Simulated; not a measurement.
# H_O in CaV2O6 (C2/m): charge-transition levels and formation energies

Charge states of H_O in CaV2O6 (C2/m), set against the band edges. Model: a cell of 36 host atoms with 1 O taken out and 1 H put in.

Program: an electronic-structure code. Level of theory: place-levels on PBEsol runs: charge-transition levels and formation energies with image-charge correction and potential alignment at the atomic sites. Results are calculated unless marked as measured.

**1. Set-up**

The cell holds 36 atoms: 4 Ca, 8 V, 23 O and 1 H. Its edges and angles: a = 8.027 Å, b = 11.336 Å, c = 11.018 Å, α = 42.1°, β = 91.6°, γ = 66.9°. It derives from CaV2O6 (space group C2/m). Nearest the centre at fractional (0.320, 0.429, 0.680): H26 at 0.00 Å, V6 at 1.62 Å, Ca4 at 2.31 Å, O22 at 2.69 Å, O16 at 2.74 Å, O13 at 2.74 Å, O18 at 3.12 Å, O32 at 3.28 Å.

Screening for the image-charge correction: ε∞ = principal values (3.38, 3.74, 4.53), ε0 = principal values (7.44, 9.29, 17.15), computed on the host (DFPT, PBEsol).

The cell's shortest repeat is 7.2 Å.

**2. What was run first**

A transition level is the Fermi level at which two charge states cost the same, so each charge needs its own total energy, at its own relaxed structure.

Each atom starts 0.05 Å or so off its site in a random direction: a symmetric start keeps its symmetry, and would miss off-centre moves and Jahn–Teller distortions. Forces are taken at one point at (¼, ¼, ¼). The cell holds 1 electron more than the neutral one, with a uniform background that keeps it neutral on the whole.

One of the inputs; charge, spin and start change from state to state.

qm1.relax/input.yaml

```yaml
crystal:
  lattice:
    - [-1.64344367, 3.6165549, 6.97519521]
    - [8.76195476, 0.0, 7.19285456]
    - [10.40539843, 3.6165549, 0.21765935]
  atoms:
    - { symbol: Ca, position: [0.0, 0.0, 0.0] }
    - { symbol: Ca, position: [0.0, 0.0, 0.5] }
    - { symbol: Ca, position: [0.5, 0.5, 0.0] }
    - { symbol: Ca, position: [0.5, 0.5, 0.5] }
    - { symbol: V, position: [0.2146427, 0.46012428, 0.2853573] }
    - { symbol: V, position: [0.2146427, 0.46012428, 0.7853573] }
    - { symbol: V, position: [0.7146427, 0.96012428, 0.2853573] }
    - { symbol: V, position: [0.7146427, 0.96012428, 0.7853573] }
    - { symbol: V, position: [0.2853573, 0.03987572, 0.2146427] }
    - { symbol: V, position: [0.2853573, 0.03987572, 0.7146427] }
    - { symbol: V, position: [0.7853573, 0.53987572, 0.2146427] }
    - { symbol: V, position: [0.7853573, 0.53987572, 0.7146427] }
    - { symbol: O, position: [0.4220635, 0.18158974, 0.0779365] }
    - { symbol: O, position: [0.4220635, 0.18158974, 0.5779365] }
    - { symbol: O, position: [0.9220635, 0.68158974, 0.0779365] }
    - { symbol: O, position: [0.9220635, 0.68158974, 0.5779365] }
    - { symbol: O, position: [0.0779365, 0.31841026, 0.4220635] }
    - { symbol: O, position: [0.0779365, 0.31841026, 0.9220635] }
    - { symbol: O, position: [0.5779365, 0.81841026, 0.4220635] }
    - { symbol: O, position: [0.5779365, 0.81841026, 0.9220635] }
    - { symbol: O, position: [0.24649429, 0.61793273, 0.25350571] }
    - { symbol: O, position: [0.24649429, 0.61793273, 0.75350571] }
    - { symbol: O, position: [0.74649429, 0.11793273, 0.25350571] }
    - { symbol: O, position: [0.74649429, 0.11793273, 0.75350571] }
    - { symbol: O, position: [0.32032474, 0.42870294, 0.17967526] }
    - { symbol: H, position: [0.32032474, 0.42870294, 0.67967526] }
    - { symbol: O, position: [0.82032474, 0.92870294, 0.17967526] }
    - { symbol: O, position: [0.82032474, 0.92870294, 0.67967526] }
    - { symbol: O, position: [0.25350571, 0.88206727, 0.24649429] }
    - { symbol: O, position: [0.25350571, 0.88206727, 0.74649429] }
    - { symbol: O, position: [0.75350571, 0.38206727, 0.24649429] }
    - { symbol: O, position: [0.75350571, 0.38206727, 0.74649429] }
    - { symbol: O, position: [0.17967526, 0.07129706, 0.32032474] }
    - { symbol: O, position: [0.17967526, 0.07129706, 0.82032474] }
    - { symbol: O, position: [0.67967526, 0.57129706, 0.32032474] }
    - { symbol: O, position: [0.67967526, 0.57129706, 0.82032474] }
  host:
    repeats: [1, 1, 1]
    atoms:
      - { symbol: Ca, position: [0.0, 0.0, 0.0] }
      - { symbol: Ca, position: [0.0, 0.0, 0.5] }
      # ... 34 more atoms of the perfect host
total_charge: -1
basis:
  ecutwfc: 420
  xc_grid: 2
hamiltonian:
  xc: pbesol
kpoints:
  mp_grid: { grid: [1, 1, 1], shift: [0.25, 0.25, 0.25] }
scf:
  occupations: { method: fixed }
  max_iter: 60
output:
  forces: true
  charged_corrections:
    epsilon: [[3.38, 0.0, 0.03], [0.0, 4.53, 0.0], [0.03, 0.0, 3.74]]
    static_epsilon: [[7.76, 0.0, 0.7], [0.0, 17.15, 0.0], [0.7, 0.0, 8.97]]
    defect_position: [0.319891, 0.403075, 0.680109]
relax:
  f_tol: 0.02
  max_steps: 80
  random_displacement: { amplitude: 0.05, seed: 2738 }
checkpoint:
  write: "../qm1.relax.run"
  compress: false
  write_wavefunctions: true
  write_every: 100000
```

Command:

```
$ dft run input.yaml --threads 2 --pin off --max-ram 3768MiB --backend cpu --events-out ev --progress --plain --runs-dir out
```

The run of this state that the levels use, under PBEsol:

qm1.point/input.yaml

```yaml
crystal:
  checkpoint: "../qm1.relax.run"
  host: checkpoint
total_charge: -1
basis:
  ecutwfc: 420
  xc_grid: 2
hamiltonian:
  xc: pbesol
kpoints:
  mp_grid: { grid: [1, 1, 1], shift: [0.25, 0.25, 0.25] }
scf:
  occupations: { method: fixed }
  max_iter: 60
output:
  forces: true
  eigenvalues: true
  charged_corrections:
    epsilon: [[3.38, 0.0, 0.03], [0.0, 4.53, 0.0], [0.03, 0.0, 3.74]]
    static_epsilon: [[7.76, 0.0, 0.7], [0.0, 17.15, 0.0], [0.7, 0.0, 8.97]]
    defect_position: [0.319891, 0.403075, 0.680109]
  eigenstates: { localisation: true }
  populations: true
  band_densities: [{ bands: [v1, v1] }, { bands: [c1, c1] }]
  write_density: true
  write_potential: true
  volumetric_format: npy
checkpoint:
  read: "../qm1.relax.run"
  write: "../qm1.point.run"
  compress: false
  write_wavefunctions: false
  write_every: 100000
```

Relaxations under PBEsol at one point at (¼, ¼, ¼); times on 2 threads of Arm Neoverse V1, shared host:

```csv
charge,moment (μB),occupations,outcome,steps,largest displacement against the far atoms (Å),time
−1,0,fixed,converged,13,0.23,2.8 min
0,1,fixed,converged,9,0.21,2.9 min
+1,0,fixed,converged,11,0.24,91 s
+2,1,fixed,converged,13,0.26,5.7 min
```

Single points under PBEsol at one point at (¼, ¼, ¼); times on 2 threads of Arm Neoverse V1, shared host:

```csv
charge,moment (μB),occupations,outcome,time
−1,0,fixed,converged,11 s
0,1,fixed,converged,23 s
+1,0,fixed,converged,8.3 s
+2,1,fixed,converged,22 s
```

Distances (Å) from H26 to the nearest atoms after relaxation with PBEsol:

```csv
charge,moment (μB),1.,2.,3.,4.,5.,6.
−1,0,V 1.67,Ca 2.42,O 2.60,O 2.63,O 2.64,O 3.20
0,1,V 1.67,Ca 2.36,O 2.63,O 2.64,O 2.65,O 3.22
+1,0,V 1.64,O 2.45,O 2.48,Ca 2.56,O 2.57,O 3.16
+2,1,V 1.64,O 2.46,O 2.47,Ca 2.50,O 2.59,O 3.14
```

**3. Levels against the band edges, PBEsol**

A charged cell interacts with its images and the background, and its potential has another zero than the host's. place-levels removes the first by a point-charge model, screened by the static dielectric constant since the ions have relaxed around the charge, and the second by comparing potentials at atoms far from the defect.

The host is a run of the defect-free crystal in the same cutoffs, grids and k-points, so that basis and sampling errors cancel in part in the differences. Chemical potentials are energies per atom of O (O2 molecule) and H (H2 molecule), run with the same functional and cutoff.

levels.point.yaml

```yaml
host:
  run: host.point.run
states: [qm1.point.run, q0_M1.point.run, qp1.point.run, qp2_M1.point.run]
geometry_from:
  qm1.point.run: qm1.relax.run
  q0_M1.point.run: q0_M1.relax.run
  qp1.point.run: qp1.relax.run
  qp2_M1.point.run: qp2_M1.relax.run
  host.point.run: host.relax.run
chemical_potentials:
  O:
    energy: -558.282649
    dataset: "<sha256 of the dataset>"
  H:
    energy: -15.609288
    dataset: "<sha256 of the dataset>"
```

Command:

```
$ dft place-levels levels.point.yaml -- --threads 2 --pin off --max-ram 3768MiB
```

Numbers of over 12 decimals in the logs are rounded to 6 here.

The program printed:

```text
[... repeated set-up lines and file paths are left out, and long positions are rounded to six places ...]
(+2/+1) 0.000 eV above the valence edge (-0.062 eV without the band-filling correction), 2.850 eV under the conduction edge
(+1/0) 2.218 eV above the valence edge, 0.632 eV under the conduction edge
(0/-1) 3.011 eV above the valence edge (+3.200 eV without the band-filling correction), in the conduction band
formation energy of charge +2: +1.539 eV with the Fermi level at the valence edge
formation energy of charge +1: +1.539 eV with the Fermi level at the valence edge
formation energy of charge 0: +3.757 eV with the Fermi level at the valence edge
formation energy of charge -1: +6.768 eV with the Fermi level at the valence edge
  edges by pbesol of host.levels_from (<dir>), its mesh sampled to repeats of 8.03 Å (the valence edge +0.072 eV and the conduction edge -0.046 eV from those of the host's own run), gap 2.850 eV; the host is sampled to repeats of 8.03 Å
  the defect's cells are sampled to repeats of 8.03 Å, like sampling
  charge +2: -43214.5853 eV with its correction of -0.070 eV, at epsilon [[7.76, 0, 0.7], [0, 17.15, 0], [0.7, 0, 8.97]], aligned at sites: -0.4435 eV, mean over 24 atomic sites at or beyond 3.62 Å from the host's site at [0.3205, 0.4290, 0.6795] by the [...]
  charge +1: -43211.0732 eV with its correction of +0.026 eV, at epsilon [[7.76, 0, 0.7], [0, 17.15, 0], [0.7, 0, 8.97]], aligned at sites: -0.1780 eV, mean over 24 atomic sites at or beyond 3.62 Å from the host's site at [0.3205, 0.4290, 0.6795] by the [...]
  charge 0: +0.000 eV for its dipole among its images, -0.009 omitted
  charge -1: -43198.5067 eV with its correction of +0.096 eV, at epsilon [[7.76, 0, 0.7], [0, 17.15, 0], [0.7, 0, 8.97]], aligned at sites: +0.1082 eV, mean over 24 atomic sites at or beyond 3.62 Å from the host's site at [0.3205, 0.4290, 0.6795] by the [...]
  of states[3] (qp2_M1.point.run): how wide its charge is, is not read beside other atoms or cores, and a band state would take no correction. [...]
  of states[2] (qp1.point.run): how wide its charge is, is not read beside other atoms or cores, and a band state would take no correction. [...]
  of states[1] (q0_M1.point.run): its alignment with the host at atomic sites is doubtful: the mean over the far sites moves by +0.1411 eV from their farther parts to their nearer, more than 0.05 eV. [...]
  of states[0] (qm1.point.run): how wide its charge is, is not read beside other atoms or cores, and a band state would take no correction. [...]
Finding the band edges on the unit cell
scf.lower_state_search is light: the run mostly follows only what its SCF or, in some runs, a test of equal spin channels shows. [...]
Engine: dft, aarch64-unknown-linux-gnu
Pseudopotentials: kind: paw
Pseudopotential: Ca, paw, valence charge 10, recommended cutoff 420 eV (normal), Ca.paw, content sha256 <sha256 of the dataset>
Pseudopotential: V, paw, valence charge 13, recommended cutoff 420 eV (normal), V.paw, content sha256 <sha256 of the dataset>
Pseudopotential: O, paw, valence charge 6, recommended cutoff 420 eV (normal), O.paw, content sha256 <sha256 of the dataset>
Functional definition: PBEsol
  name "PBEsol"
  cite "Perdew et al., Phys. Rev. Lett. 100, 136406 (2008) doi:10.1103/PhysRevLett.100.136406"
  cite "Perdew, Burke & Ernzerhof, Phys. Rev. Lett. 77, 3865 (1996) doi:10.1103/PhysRevLett.77.3865"
  parent pbesol
  exchange = pbesol_x
  correlation = pbesol_c
Crystal: 18 atoms, lattice volume = 263.782 Å³
Basis set: ecut = 420 eV, 5163 PW (Γ), exchange–correlation on 108×160×80 points (8 copies of the dense FFT grid, shifted against one another)
Bands: 90, of which v1, the nominal top of the filled ones, is band 72 counted from 1 (71 counted from 0)
Symmetry: 4 space group operations
Space group: P-1 (ITA 2), of the structure as read, at distance tolerance 6.4e-5 Å
k-points: 2
[...]
PAW frozen core: V, regenerated for the run's functional, and the local potential with it (the file was generated under x = pbe(κ = 0.804, μ = 0.219515), c = pbe(β = 0.066725))
PAW frozen core: O, regenerated for the run's functional, and the local potential with it (the file was generated under x = pbe(κ = 0.804, μ = 0.219515), c = pbe(β = 0.066725))
PAW one-centre angular grid: Ca, 110 points (default); XC on 64 Gauss nodes
PAW one-centre angular grid: V, 590 points (default); XC on 64 Gauss nodes
PAW one-centre angular grid: O, 110 points (default); XC on 64 Gauss nodes
Initial density: superposition of atomic densities (neutral atoms: chi_scale 0, normalization atom), corrected by the library's trained network
Initial wavefunctions: pseudopotential atomic-orbital guess
Functional: x = pbesol(κ = 0.804, μ = 0.123457), c = pbesol(β = 0.046)
SCF iter   1: F=—  HF=-21875.951887 eV  |F-HF|=—  |Δ(HF+E_count)|=         —  Δρ=1.54e-2  dr2=6.44e-1  ethr=1.77e-3  ⟨swp⟩=5.0  Hψ=599  notcnv=0  defer=28
all-band conjugate gradients solve this SCF's bands
preconditioner: auto → Resta (q_TF=auto, 2.466 Å⁻¹)  ε∞=5.4  [insulator: Δε(μ)=2.835 eV  Ē_g=11.305 eV  n_scr=62 (ndim 8)  ℏωp=23.8 eV  f_vac=0.208  ε∞_Penn≈5.4]
SCF iter   2: F=—  HF=-21875.948240 eV  |F-HF|=—  |Δ(HF+E_count)|=   3.65e-3  Δρ=1.60e-2  dr2=7.61e-1  ethr=4.47e-4  ⟨swp⟩=2.0  Hψ=289  notcnv=0  defer=28
SCF iter   3: F=—  HF=-21875.857863 eV  |F-HF|=—  |Δ(HF+E_count)|=   9.04e-2  Δρ=3.01e-3  dr2=1.65e-2  ethr=4.47e-4  ⟨swp⟩=2.0  Hψ=235  notcnv=0  defer=29
SCF iter   4: F=—  HF=-21875.855686 eV  |F-HF|=—  |Δ(HF+E_count)|=   2.18e-3  Δρ=1.06e-3  dr2=3.29e-3  ethr=1.15e-5  ⟨swp⟩=2.0  Hψ=244  notcnv=0  defer=32
SCF iter   5: F=—  HF=-21875.855540 eV  |F-HF|=—  |Δ(HF+E_count)|=   1.46e-4  Δρ=4.76e-4  dr2=4.97e-4  ethr=2.28e-6  ⟨swp⟩=2.0  Hψ=212  notcnv=0  defer=32
SCF iter   6: F=—  HF=-21875.855674 eV  |F-HF|=—  |Δ(HF+E_count)|=   1.34e-4  Δρ=1.29e-4  dr2=5.89e-5  ethr=3.45e-7  ⟨swp⟩=2.0  Hψ=219  notcnv=0  defer=29
SCF iter   7: F=—  HF=-21875.855702 eV  |F-HF|=—  |Δ(HF+E_count)|=   2.71e-5  Δρ=9.36e-5  dr2=2.98e-5  ethr=4.09e-8  ⟨swp⟩=2.0  Hψ=252  notcnv=0  defer=24
SCF iter   8: F=—  HF=-21875.855705 eV  |F-HF|=—  |Δ(HF+E_count)|=   3.17e-6  Δρ=5.66e-5  dr2=8.45e-6  ethr=2.07e-8  ⟨swp⟩=2.0  Hψ=228  notcnv=0  defer=24
SCF iter   9: F=—  HF=-21875.855705 eV  |F-HF|=—  |Δ(HF+E_count)|=   2.58e-7  Δρ=1.25e-5  dr2=6.00e-7  ethr=5.87e-9  ⟨swp⟩=2.0  Hψ=237  notcnv=0  defer=24
SCF iter  10: F=—  HF=-21875.855705 eV  |F-HF|=—  |Δ(HF+E_count)|=   5.27e-7  Δρ=5.22e-6  dr2=1.05e-7  ethr=4.16e-10  ⟨swp⟩=2.0  Hψ=228  notcnv=0  defer=24
SCF iter  11: F=-21875.855706 eV  HF=-21875.855706 eV  |F-HF|=7.32e-9  |Δ(HF+E_count)|=   5.76e-8  Δρ=1.89e-6  dr2=1.34e-8  ethr=6.94e-11  ⟨swp⟩=8.5  Hψ=651  notcnv=0
SCF 1 converged in 11 iterations: F = -21875.855706 eV  dr2 = 1.34e-8
[...]
NSCF: frozen V_eff on 112 k-points
NSCF: frozen V_eff on 112 k-points
[...]
SCF converged after 11 iterations
Free energy (F): -21875.855706 eV
Harris-Foulkes:  -21875.855706 eV  (|F-HF|=7.32e-9)
Internal energy: -21875.855706 eV  (E = F + TS)
E sigma→0 (E₀):  -21875.855706 eV
Fermi energy:    3.502012 eV
--- Per-component energies (eV) ---
  E_band       = -1795.779836
  E_kinetic    = 3993.940672
  E_local      = -14668.768341  (includes V_loc(G=0)·N_el)
  E_nonlocal   = 509.533041
  E_hartree    = 5906.030261
  E_xc         = -1660.621400
  E_vxc        = -2117.101122  (∫ρ·V_xc dr)
  E_paw        = -7833.280181  (= ΣΔE_a)
  E_vpaw       = -1325.465292  (= ΣTr[D̂ρ^β])
  E_aug_tail   = 0.030253  (compensation charges beyond the density's cutoff)
  E_ewald      = -8123.979770
  E_core_change = 1.259760  (= ΣΔE_core)
  E_smearing   = -0.000000  (= −TS)
  E_closure    = -0.000000  (closes the sum)
  Σ components = -21875.855706   (vs F -21875.855706, Δ=0.00e0)
  [band-id]    e_kinetic+e_local+e_nonlocal+2·e_hartree+e_vxc+e_vpaw+e_augmentation_tail = -1795.770267   (vs E_band -1795.779836, Δ=9.57e-3)
--- Band table (eV) ---
  k-point 0: bands = ["-59.8741", "-59.8694", "-59.8645", "-59.8623", [... 82 left out ...] "9.1322", "9.2283", "9.4276", "9.6622"]
  k-point 1: bands = ["-59.8741", "-59.8694", "-59.8645", "-59.8623", [... 82 left out ...] "9.1660", "9.1956", "9.4474", "9.4502"]
  band table: 90 of 90 bands, residual norms ≤ 1.0e-3 eV; checked for missing levels (by up to 9 random probe vectors, on a GPU possibly others besides, in at most 1 round, or by a solve in the whole basis): settled at every k-point
Analysis tables were printed to stdout; those that stand in <dir> are files there too
```

Wall time 4.5 min (2 threads of Arm Neoverse V1, shared host).

Levels between the charges placed, in eV above the valence top:

```csv
,gap (eV),(+2/+1),(+1/0),(0/−1)
PBEsol,2.85,0.00,2.22,3.01
```

Corrections by state:

```csv
charge,moment (μB),image terms and alignment (eV),band filling (eV),ε used,"over the lowest of its charge, as the program ranks them, band filling apart (eV)"
+2,1.0,-0.070,-0.062,"principal values (7.44, 9.29, 17.15)",0.000
+1,0.0,0.026,-,"principal values (7.44, 9.29, 17.15)",0.000
0,1.0,0.000,-,-,0.000
−1,0.0,0.096,-0.189,"principal values (7.44, 9.29, 17.15)",0.000
```

From the program's caveats on the states, each cut to its opening words:

- charge +2 (1 μB), +1, −1: how wide its charge is, is not read beside other atoms or cores, and a band state would take no correction
- charge +2 (1 μB): a band-filling correction moves a carrier to the host's band edge, which changes its energy by -0.062 eV
- charge +2 (1 μB): its alignment with the host at atomic sites is doubtful: the mean over the far sites moves by +0.2736 eV from their farther parts to their nearer, more than [...]
- charge +2 (1 μB): the far atoms show a dipole or second moment of the defect's charge, for which the correction takes or leaves out 0.094 eV: further moments aren't read, and [...]
- charge 0 (1 μB): its alignment with the host at atomic sites is doubtful: the mean over the far sites moves by +0.1411 eV from their farther parts to their nearer, more than [...]
- charge −1: a band-filling correction moves a carrier to the host's band edge, which changes its energy by -0.189 eV
- charge −1: its alignment with the host at atomic sites is doubtful: the mean over the far sites moves by +0.0723 eV from their farther parts to their nearer, more than [...]
- charge −1: the far atoms show a dipole or second moment of the defect's charge, for which the correction takes or leaves out 0.074 eV: further moments aren't read, and [...]

Chemical potentials of the elements' reference phases, run alike. Formation energies (elemental references), with the Fermi level at the valence top and at the conduction bottom (gap 2.85 eV):

```csv
charge,at valence top (eV),at conduction bottom (eV),correction included (eV)
+2,1.54,7.24,-0.13
+1,1.54,4.39,0.03
0,3.76,3.76,0.00
−1,6.77,3.92,-0.09
```

```json
{"Fermi level (eV)": "0.00", "lowest formation energy (eV)": "1.54"}
{"Fermi level (eV)": "0.26", "lowest formation energy (eV)": "1.80"}
{"Fermi level (eV)": "0.52", "lowest formation energy (eV)": "2.06"}
{"Fermi level (eV)": "0.78", "lowest formation energy (eV)": "2.32"}
{"Fermi level (eV)": "1.04", "lowest formation energy (eV)": "2.57"}
{"Fermi level (eV)": "1.29", "lowest formation energy (eV)": "2.83"}
{"Fermi level (eV)": "1.56", "lowest formation energy (eV)": "3.09"}
{"Fermi level (eV)": "1.81", "lowest formation energy (eV)": "3.35"}
{"Fermi level (eV)": "2.07", "lowest formation energy (eV)": "3.61"}
{"Fermi level (eV)": "2.33", "lowest formation energy (eV)": "3.76"}
{"Fermi level (eV)": "2.59", "lowest formation energy (eV)": "3.76"}
{"Fermi level (eV)": "2.85", "lowest formation energy (eV)": "3.76"}
```

The lowest state changes at 0.00 eV (+2/+1) and 2.22 eV (+1/0) above the valence top.

**4. Summary of results**

```json
{"gap of the host": "2.85 eV (PBEsol)", "level (plus 2/plus 1)": "0.00 eV above the valence top (-0.06 eV above the valence top without the band-filling term)", "level (plus 1/0)": "2.22 eV above the valence top", "level (0/minus 1)": "3.01 eV above the valence top, past the conduction bottom (3.20 eV above the valence top without the band-filling term)", "lowest of the charges placed, just above the valence top (0.02 eV)": "+1", "lowest of the charges placed, just below the conduction bottom (0.02 eV)": "0", "lowest formation energy at mid-gap of the charges run, elemental references": "2.96 eV"}
```

Of the charges placed (−1, 0, +1 and +2), the lowest changes at 2.22 eV (+1/0) above the valence top, in a gap of 2.85 eV. States placed: +2 at 1 μB; +1 at 0 μB; 0 at 1 μB; −1 at 0 μB. Other spin states or structures, where not listed, weren't placed. The program finds carriers beyond a band edge of the host and adds a band-filling term at charge −1 (-0.19 eV) and +2 (-0.06 eV); steps to such a charge show no bound level, and a defect level inside a band would be read the same way. H is taken at its element; compounds, which aren't counted here, bound the chemical potentials and would shift these formation energies. Charge −1 ran without spin polarisation alone, with filled and empty levels under 1 eV apart; a triplet, if lower, would move its levels. The program doubts the alignment of potentials for at least one state, a sign that the cell is small. Keep in mind: one k-point off the zone centre stands for the whole zone; the images are only 7.2 Å apart; PBEsol makes the gap too small and tends to spread out bound carriers; where a gas molecule sets a chemical potential or the host's formation energy, its binding is uncorrected.

[Logs are printed without paths, hosts, clocks, repeated set-up lines and the standing remarks that a program may print on its own settings, such as how far it seeks lower states.]

[Hosts, paths, dates, database ids (printed as entryN), source tags and the programs' standing remarks are cut or masked in the printed files.]

[Where a table of states has a column of steps, it counts the stored structures, which are thinned; the runs took as many ionic steps or more.]

[A defect's name tells the site on which it was built; relaxed atoms can leave that site.]

[For some hosts the program warned that the k-mesh of the response run may be too coarse for force constants and the static dielectric constant; such warnings are not shown here.]
